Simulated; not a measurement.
# H_O in SiO2 (P3_121), charge +2

Aim: the structure, spin and electronic states of H_O in SiO2 (P3_121) with charge +2. The model is a cell of 72 host atoms with 1 O taken out and 1 H put in.

Main program and level: unnamed code; plane-wave PAW DFT, r2SCAN; relaxation and single points of a defect supercell at fixed charge in a uniform background.

## 1. Set-up

The cell holds 72 atoms: 24 Si, 47 O and 1 H. Cell: a = 9.842 Å, b = 9.842 Å, c = 10.833 Å, α = 90.0°, β = 90.0°, γ = 120.0°. It derives from SiO2 (space group P3_121). Nearest the centre at fractional (0.293, 0.428, 0.559): H14 at 0.00 Å, Si10 at 1.61 Å, Si30 at 1.62 Å, O16 at 2.62 Å, O34 at 2.62 Å, O9 at 2.62 Å, O35 at 2.64 Å, O4 at 2.65 Å. The cell carries charge +2.

The host's dielectric constants go in as inputs: (2.49, 2.49, 2.52) for the electrons alone, (4.64, 4.64, 4.86) with the ions, computed on the host (DFPT, PBEsol, on the r2SCAN cell), and a cell off the functional's own equilibrium shifts the ionic part.

The cell's shortest repeat is 9.8 Å.

The total moment is held at 1 μB.

## 2. Relaxing the atoms, r2SCAN

Each atom starts 0.05 Å or so off its site in a random direction. Forces are taken at one point at (¼, ¼, ¼). The cell holds 2 electrons fewer than the neutral one, with a uniform background that keeps it neutral on the whole. The electron count is odd, so at least one spin is unpaired; this run locks the moment at 1 μB.

Input file qp2_M1.relax/input.yaml:

```yaml
crystal:
  lattice:
    - [9.84220413, 0.0, 0.0]
    - [-4.92110207, 8.52359881, 0.0]
    - [0.0, 0.0, 10.83306953]
  atoms:
    - { symbol: Si, position: [0.26551436, 0.26551436, 0.0] }
    - { symbol: Si, position: [0.0, 0.23448564, 0.33333333] }
    - { symbol: Si, position: [0.23448564, 0.0, 0.16666667] }
    - { symbol: O, position: [0.13451903, 0.2066065, 0.39229212] }
    - { symbol: O, position: [0.2933935, 0.42791253, 0.05895878] }
    - { symbol: O, position: [0.07208747, 0.36548097, 0.22562545] }
    - { symbol: O, position: [0.2066065, 0.13451903, 0.10770788] }
    - { symbol: O, position: [0.36548097, 0.07208747, 0.27437455] }
    - { symbol: O, position: [0.42791253, 0.2933935, 0.44104122] }
    - { symbol: Si, position: [0.26551436, 0.26551436, 0.5] }
    - { symbol: Si, position: [0.0, 0.23448564, 0.83333333] }
    - { symbol: Si, position: [0.23448564, 0.0, 0.66666667] }
    - { symbol: O, position: [0.13451903, 0.2066065, 0.89229212] }
    - { symbol: H, position: [0.2933935, 0.42791253, 0.55895878] }
    - { symbol: O, position: [0.07208747, 0.36548097, 0.72562545] }
    - { symbol: O, position: [0.2066065, 0.13451903, 0.60770788] }
    - { symbol: O, position: [0.36548097, 0.07208747, 0.77437455] }
    - { symbol: O, position: [0.42791253, 0.2933935, 0.94104122] }
    - { symbol: Si, position: [0.26551436, 0.76551436, 0.0] }
    - { symbol: Si, position: [0.0, 0.73448564, 0.33333333] }
    - { symbol: Si, position: [0.23448564, 0.5, 0.16666667] }
    - { symbol: O, position: [0.13451903, 0.7066065, 0.39229212] }
    - { symbol: O, position: [0.2933935, 0.92791253, 0.05895878] }
    - { symbol: O, position: [0.07208747, 0.86548097, 0.22562545] }
    - { symbol: O, position: [0.2066065, 0.63451903, 0.10770788] }
    - { symbol: O, position: [0.36548097, 0.57208747, 0.27437455] }
    - { symbol: O, position: [0.42791253, 0.7933935, 0.44104122] }
    - { symbol: Si, position: [0.26551436, 0.76551436, 0.5] }
    - { symbol: Si, position: [0.0, 0.73448564, 0.83333333] }
    - { symbol: Si, position: [0.23448564, 0.5, 0.66666667] }
    - { symbol: O, position: [0.13451903, 0.7066065, 0.89229212] }
    - { symbol: O, position: [0.2933935, 0.92791253, 0.55895878] }
    - { symbol: O, position: [0.07208747, 0.86548097, 0.72562545] }
    - { symbol: O, position: [0.2066065, 0.63451903, 0.60770788] }
    - { symbol: O, position: [0.36548097, 0.57208747, 0.77437455] }
    - { symbol: O, position: [0.42791253, 0.7933935, 0.94104122] }
    - { symbol: Si, position: [0.76551436, 0.26551436, 0.0] }
    - { symbol: Si, position: [0.5, 0.23448564, 0.33333333] }
    - { symbol: Si, position: [0.73448564, 0.0, 0.16666667] }
    - { symbol: O, position: [0.63451903, 0.2066065, 0.39229212] }
    - { symbol: O, position: [0.7933935, 0.42791253, 0.05895878] }
    - { symbol: O, position: [0.57208747, 0.36548097, 0.22562545] }
    - { symbol: O, position: [0.7066065, 0.13451903, 0.10770788] }
    - { symbol: O, position: [0.86548097, 0.07208747, 0.27437455] }
    - { symbol: O, position: [0.92791253, 0.2933935, 0.44104122] }
    - { symbol: Si, position: [0.76551436, 0.26551436, 0.5] }
    - { symbol: Si, position: [0.5, 0.23448564, 0.83333333] }
    - { symbol: Si, position: [0.73448564, 0.0, 0.66666667] }
    - { symbol: O, position: [0.63451903, 0.2066065, 0.89229212] }
    - { symbol: O, position: [0.7933935, 0.42791253, 0.55895878] }
    - { symbol: O, position: [0.57208747, 0.36548097, 0.72562545] }
    - { symbol: O, position: [0.7066065, 0.13451903, 0.60770788] }
    - { symbol: O, position: [0.86548097, 0.07208747, 0.77437455] }
    - { symbol: O, position: [0.92791253, 0.2933935, 0.94104122] }
    - { symbol: Si, position: [0.76551436, 0.76551436, 0.0] }
    - { symbol: Si, position: [0.5, 0.73448564, 0.33333333] }
    - { symbol: Si, position: [0.73448564, 0.5, 0.16666667] }
    - { symbol: O, position: [0.63451903, 0.7066065, 0.39229212] }
    - { symbol: O, position: [0.7933935, 0.92791253, 0.05895878] }
    - { symbol: O, position: [0.57208747, 0.86548097, 0.22562545] }
    - { symbol: O, position: [0.7066065, 0.63451903, 0.10770788] }
    - { symbol: O, position: [0.86548097, 0.57208747, 0.27437455] }
    - { symbol: O, position: [0.92791253, 0.7933935, 0.44104122] }
    - { symbol: Si, position: [0.76551436, 0.76551436, 0.5] }
    - { symbol: Si, position: [0.5, 0.73448564, 0.83333333] }
    - { symbol: Si, position: [0.73448564, 0.5, 0.66666667] }
    - { symbol: O, position: [0.63451903, 0.7066065, 0.89229212] }
    - { symbol: O, position: [0.7933935, 0.92791253, 0.55895878] }
    - { symbol: O, position: [0.57208747, 0.86548097, 0.72562545] }
    - { symbol: O, position: [0.7066065, 0.63451903, 0.60770788] }
    - { symbol: O, position: [0.86548097, 0.57208747, 0.77437455] }
    - { symbol: O, position: [0.92791253, 0.7933935, 0.94104122] }
  host:
    repeats: [2, 2, 2]
    atoms:
      - { symbol: Si, position: [0.53102872, 0.53102872, 0.0] }
      - { symbol: Si, position: [0.0, 0.46897128, 0.66666667] }
      # ... 7 more atoms of the perfect host
total_charge: 2
basis:
  ecutwfc: 500
  xc_grid: 2
hamiltonian:
  xc: r2scan
  pseudopotentials: { kind: paw, paw: { folder: soft_1 } }
kpoints:
  mp_grid: { grid: [1, 1, 1], shift: [0.25, 0.25, 0.25] }
magnetization:
  spin_polarized: true
  initial_magnetization: 1
  spin_locking: { lock_magnetization: hard }
scf:
  occupations: { method: fixed }
  max_iter: 60
output:
  forces: true
  charged_corrections:
    epsilon: [2.49, 2.49, 2.52]
    static_epsilon: [4.64, 4.64, 4.86]
    defect_position: [0.293394, 0.427913, 0.558959]
relax:
  f_tol: 0.02
  max_steps: 80
  random_displacement: { amplitude: 0.05, seed: 5510 }
checkpoint:
  write: "../qp2_M1.relax.run"
  compress: false
  write_wavefunctions: true
  write_every: 100000
```

Run with:

```console
$ dft run input.yaml --threads 8 --pin off --max-ram 22609MiB --backend cpu --events-out ev --progress --plain --runs-dir out
```

Numbers of over 12 decimals in the logs are rounded to 6 here.

The log of the run:

```text
[... repeated set-up lines and file paths are left out, and long positions are rounded to six places ...]
Warning: This run holds its total moment fixed (magnetization.spin_locking.lock_magnetization: hard) and mixes its density by anderson or broyden (scf.mixing.algorithm, typed or taken by auto). [...]
Engine: dft, aarch64-unknown-linux-gnu
Pseudopotentials: kind: paw
Pseudopotential: Si, paw, valence charge 4, recommended cutoff 500 eV (meta_gga), soft_1/Si.paw
Pseudopotential: O, paw, valence charge 6, recommended cutoff 500 eV (meta_gga), soft_1/O.paw
Pseudopotential: H, paw, valence charge 1, recommended cutoff 500 eV (meta_gga), soft_1/H.paw
Functional definition: r2SCAN
  parameter k0 = 0.174
  parameter k1 = 0.065
  parameter a1 = 4.9479
  exchange = r2scan_x(k0 = k0, k1 = k1, a1 = a1)
  correlation = r2scan_c
Crystal: 72 atoms, lattice volume = 908.797 Å³
Basis set: ecut = 500 eV, 23025 PW (Γ), exchange–correlation on 144×144×160 points (8 copies of the dense FFT grid, shifted against one another)
Bands: 261, of which v1, the nominal top of the filled ones, is band 189 counted from 1 (188 counted from 0)
Symmetry: 1 space group operations
k-points: 1
Non-local potential: Si, projectors of the file, l = 0: 2, l = 1: 2, l = 2: 1
Non-local potential: O, projectors of the file, l = 0: 2, l = 1: 2, l = 2: 1
Non-local potential: H, projectors of the file, l = 0: 2, l = 1: 1
PAW form: soft (Blöchl's): semilocal exchange-correlation on the pseudo side does not see the compensation charge
PAW frozen core: Si, regenerated for the run's functional (the file was generated under x = pbe(κ = 0.804, μ = 0.219515), c = pbe(β = 0.066725))
PAW frozen core: O, regenerated for the run's functional (the file was generated under x = pbe(κ = 0.804, μ = 0.219515), c = pbe(β = 0.066725))
PAW one-centre angular grid: Si, 302 points (default); XC on 160 Gauss nodes
PAW one-centre angular grid: O, 302 points (default); XC on 160 Gauss nodes
PAW one-centre angular grid: H, 302 points (default); XC on 160 Gauss nodes
Initial density: superposition of atomic densities (chi_scale 0.1, normalization cell, long waves kept (reshape's long-wave potential 0.27 eV rms))
Starting moments: Σ|m| = 1 μB on 72 of 72 sites
Initial wavefunctions: pseudopotential atomic-orbital guess
Functional: x = r2scan, c = r2scan; τ floored in thin density (d = 2e-4 eV/Å³)
SCF iter   1: F=—  HF=-42204.882416 eV  |F-HF|=—  |Δ(HF+E_count)|=         —  Δρ=6.93e-2 (↑6.93e-2 ↓6.87e-2)  dr2=1.57e2  dr2_τ=4.18e0  dr2_m=1.73e-1  M=1.000 μB ∫|m|=1.028 μB  β_m=1.20  ethr=3.10e-3  ⟨swp⟩=5.0  Hψ=1712  notcnv=0  defer=136
preconditioner: auto → Resta (q_TF=auto, 2.356 Å⁻¹)  ε∞=2.6  [insulator: Δε(μ)=0.037 eV  Ē_g=19.078 eV  n_scr=212 (ndim 8)  ℏωp=23.9 eV  f_vac=0.003  ε∞_Penn≈2.6]
spin=Collinear: Resta preconditioning applied to the charge; magnetization (m = ρ↑ − ρ↓) channel mixes plain (no charge-response kernel on spin).
SCF iter   2: F=—  HF=-42172.061100 eV  |F-HF|=—  |Δ(HF+E_count)|=    3.28e1  Δρ=3.42e-2 (↑3.30e-2 ↓3.42e-2)  dr2=3.86e1  dr2_τ=4.91e-1  dr2_m=2.73e-1  M=1.000 μB ∫|m|=1.199 μB  β_m=1.20  ethr=3.10e-3  ⟨swp⟩=3.0  Hψ=929  notcnv=0  defer=140  κ⁻¹=1.0e0(r=1)
SCF iter   3: F=—  HF=-42168.785361 eV  |F-HF|=—  |Δ(HF+E_count)|=    3.28e0  Δρ=2.13e-2 (↑1.74e-2 ↓2.13e-2)  dr2=7.45e0  dr2_τ=1.54e-1  dr2_m=5.50e-1  M=1.000 μB ∫|m|=1.309 μB  β_m=1.20  ethr=3.10e-3  ⟨swp⟩=3.0  Hψ=773  notcnv=0  defer=140  κ⁻¹=1.5e-1(r=2)
SCF iter   4: F=—  HF=-42169.479508 eV  |F-HF|=—  |Δ(HF+E_count)|=   6.94e-1  Δρ=1.78e-2 (↑1.30e-2 ↓1.78e-2)  dr2=4.48e0  dr2_τ=1.06e-1  dr2_m=3.98e-1  M=1.000 μB ∫|m|=1.304 μB  β_m=1.20  ethr=1.98e-3  ⟨swp⟩=2.0  Hψ=693  notcnv=0  defer=141  κ⁻¹=8.6e-2(r=3)
SCF iter   5: F=—  HF=-42169.581323 eV  |F-HF|=—  |Δ(HF+E_count)|=   1.02e-1  Δρ=1.09e-2 (↑1.04e-2 ↓1.09e-2)  dr2=2.13e0  dr2_τ=4.07e-2  dr2_m=1.45e-2  M=1.000 μB ∫|m|=1.188 μB  β_m=1.20  ethr=1.19e-3  ⟨swp⟩=2.0  Hψ=388  notcnv=0  defer=140  κ⁻¹=8.0e-3(r=4)
SCF iter   6: F=—  HF=-42169.932365 eV  |F-HF|=—  |Δ(HF+E_count)|=   3.51e-1  Δρ=1.15e-2 (↑4.55e-3 ↓1.15e-2)  dr2=1.78e0  dr2_τ=3.74e-2  dr2_m=2.55e-1  M=1.000 μB ∫|m|=1.250 μB  β_m=1.20  ethr=5.64e-4  ⟨swp⟩=2.5  Hψ=752  notcnv=0  defer=141  κ⁻¹=5.3e-3(r=5)
SCF iter   7: F=—  HF=-42169.900108 eV  |F-HF|=—  |Δ(HF+E_count)|=   3.23e-2  Δρ=6.26e-3 (↑2.58e-3 ↓6.26e-3)  dr2=6.53e-1  dr2_τ=8.94e-3  dr2_m=5.95e-2  M=1.000 μB ∫|m|=1.202 μB  β_m=1.20  ethr=4.71e-4  ⟨swp⟩=2.0  Hψ=387  notcnv=0  defer=141  κ⁻¹=1.9e-3(r=6)
SCF iter   8: F=—  HF=-42169.889471 eV  |F-HF|=—  |Δ(HF+E_count)|=   1.06e-2  Δρ=5.86e-3 (↑1.49e-3 ↓5.86e-3)  dr2=4.79e-1  dr2_τ=9.11e-3  dr2_m=7.44e-2  M=1.000 μB ∫|m|=1.208 μB  β_m=1.20  ethr=1.73e-4  ⟨swp⟩=2.0  Hψ=685  notcnv=0  defer=141  κ⁻¹=1.9e-3(r=7)
SCF iter   9: F=—  HF=-42169.911935 eV  |F-HF|=—  |Δ(HF+E_count)|=   2.25e-2  Δρ=8.22e-3 (↑7.22e-4 ↓8.22e-3)  dr2=1.09e0  dr2_τ=1.52e-2  dr2_m=1.39e-1  M=1.000 μB ∫|m|=1.237 μB  β_m=1.20  ethr=1.27e-4  ⟨swp⟩=1.5  Hψ=386  notcnv=0  defer=141  κ⁻¹=1.6e-3(r=8)
[...]
relax step  11: F+E_penalty+E_count = -42173.65748401 eV  Δ(F+E_penalty+E_count) = -3.886e-4 eV  max|allowed force component| = 7.180e-3 eV/Å  Δτ_max = 0.0046 Å  (10 SCF iters, dr2 threshold 3.52e-6 eV, accepted)
[...]
relax step  12: F+E_penalty+E_count = -42173.65748406 eV  Δ(F+E_penalty+E_count) = -5.069e-8 eV  max|allowed force component| = 7.179e-3 eV/Å  Δτ_max = 0.0000 Å  (5 SCF iters, accepted)
NSCF: frozen V_eff on 1 k-points
the band table was solved once a step of the walk had ended and its energy, with any forces and stress, was formed, with the checks that follow a solve (2852 applications of the Hamiltonian). They found nothing against the state; [...]
iter 1 solved again at ethr=1.00e-12 eV; its pass at ethr=3.10e-3 eV (dr2=2.47e-9 eV) is discarded
SCF iter   1: F=—  HF=-42173.657484 eV  |F-HF|=—  |Δ(HF+E_count)|=         —  Δρ=3.80e-7 (↑1.99e-7 ↓3.80e-7)  dr2=2.38e-9  dr2_τ=5.46e-11  dr2_m=3.51e-10  M=1.000 μB ∫|m|=1.174 μB  β_m=1.20  ethr=1.00e-12  ⟨swp⟩=2.0  Hψ=1827  notcnv=0
SCF iter   2: F=-42173.657484 eV  HF=-42173.657484 eV  |F-HF|=7.86e-10  |Δ(HF+E_count)|=  5.46e-10  Δρ=1.84e-7 (↑1.52e-7 ↓1.84e-7)  dr2=8.10e-10  dr2_τ=1.64e-11  dr2_m=7.95e-11  M=1.000 μB ∫|m|=1.174 μB  ethr=1.00e-12  ⟨swp⟩=2.0  Hψ=899  notcnv=0
SCF 13 converged in 2 iterations: F = -42173.657484 eV  dr2 = 8.10e-10
NSCF: frozen V_eff on 1 k-points
the band table was solved once a step of the walk had ended and its energy, with any forces and stress, was formed, with the checks that follow a solve (1848 applications of the Hamiltonian). They found nothing against the state; [...]
SCF converged after 2 iterations
Stability not checked: this state was not tested for a lower state beside it, because the mixer in use, unlike msr1, does not test its closes by its own steps (another_mixer; see scf.mixing.algorithm and scf.lower_state_search)
Magnetization: 1.0000 μB (189.0000 up, 188.0000 down)
Absolute magnetization: 1.1735 μB (∫|ρ↑−ρ↓|, with the PAW one-centre terms)
Spin contamination: 0.0007 ħ² per cell (⟨S²⟩ above its minimum at these occupations)
Per-site moments (μB) at R_I (Å): [(-0.000280037, 0.665235), (-0.000396086, 0.663093), (-0.000533997, 0.663659), [... 69 left out ...]
Free energy (F): -42173.657484 eV
Harris-Foulkes:  -42173.657484 eV  (|F-HF|=7.86e-10)
Internal energy: -42173.657484 eV  (E = F + TS)
E sigma→0 (E₀):  -42173.657484 eV
Fermi energy:    1.916551 (↑ 1.857927, ↓ 1.916551) eV
--- Per-component energies (eV) ---
  E_band       = -1954.312984
  E_kinetic    = 9207.285553
  E_local      = -23234.826803  (includes V_loc(G=0)·N_el)
  E_nonlocal   = 2934.523622
  E_hartree    = 8539.634035
  E_xc         = -4637.501931
  E_vxc        = -6102.599299  (∫ρ·V_xc dr)
  E_paw        = -20235.337357  (= ΣΔE_a)
  E_vpaw       = -2219.913547  (= ΣTr[D̂ρ^β])
  E_aug_tail   = 0.013309  (compensation charges beyond the density's cutoff)
  E_vtau       = 381.936074  (kinetic-family band-sum trace: ∫τ·v_τ [+ j·A + Jᵃ·Aᵃ] dr)
  E_ewald      = -14744.112283
  E_core_change = -3.335627  (= ΣΔE_core)
  E_smearing   = -0.000000  (= −TS)
  E_closure    = -0.000000  (closes the sum)
  E_deformation_potential = 23.551712  (in the stress; not in F)
  Σ components = -42173.657484   (vs F -42173.657484, Δ=0.00e0)
--- Forces (eV/Å), atoms counted from 1 ---
  atom   1  Si    -0.00304320     0.00400228    -0.00023444
  atom   2  Si     0.00022691     0.00302849    -0.00158300
  [... 1 atom left out ...]
  atom   4  O      0.00220419    -0.00029450    -0.00047148
  [... 4 atoms left out ...]
  atom   9  O      0.00129054     0.00208981    -0.00041417
  atom  10  Si    -0.00718627     0.00198580     0.00482969
  [... 3 atoms left out ...]
  atom  14  H     -0.00016514     0.00048670    -0.00016538
  atom  15  O     -0.00515071    -0.00372674     0.00227345
  atom  16  O      0.00094364    -0.00086575     0.00040073
  [... 9 atoms left out ...]
  atom  26  O      0.00062874    -0.00139473     0.00051620
  [... 3 atoms left out ...]
  atom  30  Si     0.00393782    -0.00000116    -0.00329112
  [... 3 atoms left out ...]
  atom  34  O      0.00016682     0.00065694    -0.00193725
  atom  35  O      0.00031846    -0.00168361     0.00026867
  [... 37 atoms left out ...]
  max |Σ_I F_I| component: 1.12e-3 eV/Å
--- Charged-cell corrections in eV (Makov–Payne, q = +2.000 e, ε = [4.640, 4.640, 4.860]) ---
  F (periodic)     = -42173.657484  (uncorrected; the corrections below are reported, never added to it)
  E_corr1          = +1.791898  (monopole, q²α_M/2ε̄L, of the cell on which ε is isotropic)
  F Makov-Payne    = -42171.865586  (F + E_corr1; no measured alignment; for a localised charge, not one spread in a band: unchecked)
  no potential alignment in this run, which stands beside a crystal: run the host's input off dft write-host-input, and read the two finished runs by dft place-levels (neither reads a slab, a wire or a sheet, whose cell leaves a vacuum)
--- Band table (eV) ---
  k-point 0 ↑: bands = ["-18.3431", "-18.2209", "-18.1484", "-18.0923", [... 253 left out ...] "14.7839", "14.8508", "14.8907", "14.9578"]
  k-point 0 ↓: bands = ["-18.3253", "-18.2068", "-18.1117", "-18.0622", [... 253 left out ...] "14.7931", "14.8591", "14.9009", "14.9678"]
--- Relaxed structure (12 steps of the walk, 11 accepted, 0 SCFs on fresh bases) ---
  F+E_penalty+E_count = -42173.65748406 eV   max|allowed force component| = 7.179e-3 eV/Å
  atoms:
    - { symbol: Si, position: [0.265752, 0.266456, 0.002443] }
    - { symbol: Si, position: [-0.004132, 0.239348, 0.333334] }
    [... 1 atom left out ...]
    - { symbol: O, position: [0.132199, 0.218092, 0.399849] }
    [... 4 atoms left out ...]
    - { symbol: O, position: [0.428718, 0.301434, 0.440913] }
    - { symbol: Si, position: [0.262962, 0.254535, 0.499694] }
    [... 3 atoms left out ...]
    - { symbol: H, position: [0.292762, 0.413549, 0.569923] }
    - { symbol: O, position: [0.072830, 0.354250, 0.720415] }
    - { symbol: O, position: [0.209165, 0.132446, 0.610148] }
    [... 9 atoms left out ...]
    - { symbol: O, position: [0.363583, 0.573032, 0.276903] }
    [... 3 atoms left out ...]
    - { symbol: Si, position: [0.231973, 0.498324, 0.673983] }
    [... 3 atoms left out ...]
    - { symbol: O, position: [0.211695, 0.619324, 0.592148] }
    - { symbol: O, position: [0.370218, 0.568130, 0.771841] }
    [... 37 atoms left out ...]
```

Run time: 6.1 min. Hardware: 8 threads of Arm Neoverse V2, shared host; peak memory 3.6 GiB.

Relaxation path:

```
step  energy less that of the first step (eV)  largest force component (eV/Å)
   1                                   0.0000                          4.0624
   2                                  -2.1776                          2.5690
   3                                  -3.5733                          0.8950
   4                                  -3.6594                          0.6850
   5                                  -3.7312                          0.3493
   6                                  -3.7446                          0.0969
   7                                  -3.7428                          0.1190
   8                                  -3.7487                          0.0442
   9                                  -3.7495                          0.0708
  10                                  -3.7497                          0.0648
  11                                  -3.7501                          0.0072
  12                                  -3.7501                          0.0072
```

Relaxation step 7 was tried and not accepted.

The atoms that moved most (Å, from the sites as typed, ahead of the random displacement, the mean shift of all atoms taken out):

```
atom      dx      dy      dz  length
 O34   0.124  -0.130  -0.172   0.249
 H14   0.064  -0.123   0.115   0.180
  O4  -0.080   0.097   0.078   0.149
 O15   0.062  -0.096  -0.060   0.129
 O32   0.027  -0.078   0.081   0.115
Si10   0.028  -0.094  -0.007   0.098
 O27   0.016   0.069  -0.050   0.086
 O35   0.065  -0.034  -0.031   0.080
```

The largest force component ends at 0.0072 eV/Å, within the tolerance of 0.02 eV/Å. The energy fell by 3.75 eV, counted from the randomly displaced start.

Neighbours of H14 at the end:

| atom | distance (Å) |
| --- | --- |
| Si10 | 1.629 |
| Si30 | 1.681 |
| O16 | 2.499 |
| O34 | 2.532 |
| O15 | 2.534 |
| O9 | 2.537 |
| O35 | 2.554 |
| O4 | 2.560 |

(Continued in part 2 of 2.)

[Logs are printed without paths, hosts, clocks, repeated set-up lines and the standing remarks that a program may print on its own settings, such as how far it seeks lower states.]

[Hosts, paths, dates, database ids (printed as entryN), source tags and the programs' standing remarks are cut or masked in the printed files.]

[A defect's name tells the site on which it was built; relaxed atoms can leave that site.]

[For some hosts the program warned that the k-mesh of the response run may be too coarse for force constants and the static dielectric constant; such warnings are not shown here.]
